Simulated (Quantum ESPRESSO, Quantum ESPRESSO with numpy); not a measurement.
# KBr: deformation potentials from strained cells, part 2 of 2

Wanted: volume and shear deformation potentials of KBr, with elastic constants from the same runs. The cell was relaxed beforehand at this level; its volume lies 15.2 % under that of the starting entry.

Quantum ESPRESSO 7.5; DFT LDA, scalar-relativistic, plane waves, PseudoDojo norm-conserving pseudopotentials.

So far. Step 10 (Ground state of the strained cell: along z, -1 %): The run ends at a pressure of 0.32 GPa. Step 12 (Ground state of the strained cell: shear along [111] …): The run ends at a pressure of 0.11 GPa.

### 14. Ground state of the strained cell: shear along [111], -1 %

The cell differs from the one that the last finished run ended in (α 88.8 → 91.1°, β 88.8 → 91.1°, γ 88.8 → 91.1°).

Contents of scf.in:

```
&CONTROL
  calculation = 'scf'
  prefix      = 'x'
  outdir      = './tmp'
  pseudo_dir  = './pseudo'
  tprnfor     = .true.
  tstress     = .true.
/
&SYSTEM
  ibrav       = 0
  nat         = 2
  ntyp        = 2
  ecutwfc     = 72.0
  occupations = 'fixed'
  nbnd        = 10
/
&ELECTRONS
  conv_thr         = 1.0d-10
  mixing_beta      = 0.7
  electron_maxstep = 100
/
ATOMIC_SPECIES
 K      39.0983  K.upf
 Br     79.9040  Br.upf
CELL_PARAMETERS angstrom
     3.827325953   -0.038273260   -0.038273260
    -0.038273260    3.827325953   -0.038273260
    -0.038273260   -0.038273260    3.827325953
ATOMIC_POSITIONS crystal
 K      0.000000000   0.000000000   0.000000000
 Br     0.500000000   0.500000000   0.500000000
K_POINTS automatic
 4 4 4 0 0 0
```

Started as:

```console
OMP_NUM_THREADS=1 mpirun -n 4 pw.x -nk 4 -in scf.in > scf.out
```

Run time: 3.3 s. Hardware: 4 MPI ranks of Arm Neoverse V1, shared host; peak memory 0.29 GiB; 13 s of CPU time.

The run ends at a pressure of 0.11 GPa.

### 15. Strained cell: shear along [111], -1 %

Contents of bands.in:

```
&CONTROL
  verbosity = 'high'
  calculation = 'bands'
  prefix      = 'x'
  outdir      = './tmp'
  pseudo_dir  = './pseudo'
/
&SYSTEM
  nbnd = 14
  ibrav       = 0
  nat         = 2
  ntyp        = 2
  ecutwfc     = 72.0
  occupations = 'fixed'
/
&ELECTRONS
  diago_full_acc = .true.
  diago_thr_init = 1.0d-9
  conv_thr         = 1.0d-10
  mixing_beta      = 0.7
  electron_maxstep = 100
/
ATOMIC_SPECIES
 K      39.0983  K.upf
 Br     79.9040  Br.upf
CELL_PARAMETERS angstrom
     3.827325953   -0.038273260   -0.038273260
    -0.038273260    3.827325953   -0.038273260
    -0.038273260   -0.038273260    3.827325953
ATOMIC_POSITIONS crystal
 K      0.000000000   0.000000000   0.000000000
 Br     0.500000000   0.500000000   0.500000000
K_POINTS crystal
 4
   0.000000000  0.000000000  0.000000000 1
   0.000000000  0.500000000  0.500000000 1
   0.500000000  0.000000000  0.500000000 1
   0.500000000  0.500000000  0.000000000 1
```

Started as:

```console
OMP_NUM_THREADS=1 mpirun -n 4 pw.x -nk 4 -in bands.in > bands.out
```

The job ended after 1.3 s (4 MPI ranks; peak memory 0.29 GiB; 5.1 s of CPU time).

From the highest filled level of the list; bands 1 to 8 are filled. Levels at the listed points:

```
 k1   k2   k3  band 6 (eV)  band 7 (eV)  band 8 (eV)  band 9 (eV)  band 10 (eV)  band 11 (eV)
  0    0    0       -0.344      -0.3097      -0.3097        4.029         5.321         5.321
  0  0.5  0.5       -1.785       -1.726            0        4.888         6.352         7.887
0.5    0  0.5       -1.785       -1.726            0        4.888         6.352         7.887
0.5  0.5    0       -1.785       -1.726            0        4.888         6.352         7.887
```

### 16. Deformation potentials

Levels of different cells share no zero. Differences between bands need none; single edges are taken against the potential at the nuclei and a deep semicore band.

This step: DFT LDA, scalar-relativistic, plane waves, PseudoDojo norm-conserving pseudopotentials (Quantum ESPRESSO with numpy post-processing).

Numbers from this step:

- bulk modulus: 24.6 GPa
- conduction volume potential: -3.208 eV, from the deepest semicore band
- valence volume potential: 0.772 eV, from the deepest semicore band
- C11: 54.4 GPa
- C12: 9.5 GPa
- C44: 8.9 GPa
- effective acoustic potentials: 3.21 eV, electrons, as the scattering model takes them: the volume part, with a shear part where a uniaxial potential or b and d were obtained; below cubic symmetry the r.m.s. over the strain directions that were run, each counted once
- volume deformation potential of the gap: -3.979 eV, dE_gap/dlnV
- pressure coefficient of the gap: 162 meV/GPa

Central differences at +-0.01; hydro per unit volume strain; trig: xy = yz = xz; mean over a degenerate set; potential at the nuclei: smooth potential under a Gaussian of 0.2 Å, mean over atoms; neither reference gives absolute potentials. Deformation, by row:

```
strain        band  point  kx (Å⁻¹)  ky (Å⁻¹)  kz (Å⁻¹)  dE/d(strain), from the electrostatic potential at the nuclei (eV)  the same from the deepest semicore band (eV)  lowest branch less the mean (eV)  highest branch less the mean (eV)
 hydro  conduction      Γ         0         0         0                                                             -3.931                                        -3.208                                 -                                  -
 hydro     valence      M         0    -0.821    -0.821                                                              0.048                                         0.772                                 -                                  -
    zz  conduction      Γ         0         0         0                                                             -3.924                                        -3.199                                 -                                  -
    zz     valence      M         0    -0.821    -0.821                                                              1.952                                         2.678                                 -                                  -
    zz     valence      M    -0.821    -0.821         0                                                             -3.768                                        -3.042                                 -                                  -
  trig  conduction      Γ         0         0         0                                                              0.025                                         0.023                                 -                                  -
  trig     valence      M         0    -0.821    -0.821                                                             -0.001                                        -0.003                                 -                                  -
```

One per cent more volume, by uniform scaling, moves the gap of 4.03 eV by -40 meV.

### 17. Summary of results

```json
{
 "bulk modulus": "24.6 GPa",
 "conduction volume potential": "-3.208 eV, from the deepest semicore band",
 "valence volume potential": "0.772 eV, from the deepest semicore band",
 "C11": "54.4 GPa",
 "C12": "9.5 GPa",
 "C44": "8.9 GPa",
 "effective acoustic potentials": "3.21 eV, electrons, as the scattering model takes them: the volume part, with a shear part where a uniaxial potential or b and d were obtained; below cubic symmetry the r.m.s. over the strain directions that were run, each counted once",
 "volume deformation potential of the gap": "-3.979 eV, dE_gap/dlnV",
 "pressure coefficient of the gap": "162 meV/GPa"
}
```

**Reading.** The gap changes by -3.98 eV per unit of uniform volume strain, and by 162 meV per GPa of hydrostatic pressure. Uniform shrinking of the cell opens the gap. Differences between bands need no reference. Shifts of a single edge depend on the reference, and neither one used here is absolute. Spin–orbit coupling is left out, which can shift and split bands of the heavier elements.

[Launcher and loader lines and one remark on files are left out of these logs.]

[Logs are printed without paths, hosts, clocks, repeated set-up lines and the standing remarks that a program may print on its own settings, such as how far it seeks lower states.]

[Hosts, paths, dates, database ids (printed as entryN), source tags and the programs' standing remarks are cut or masked in the printed files.]
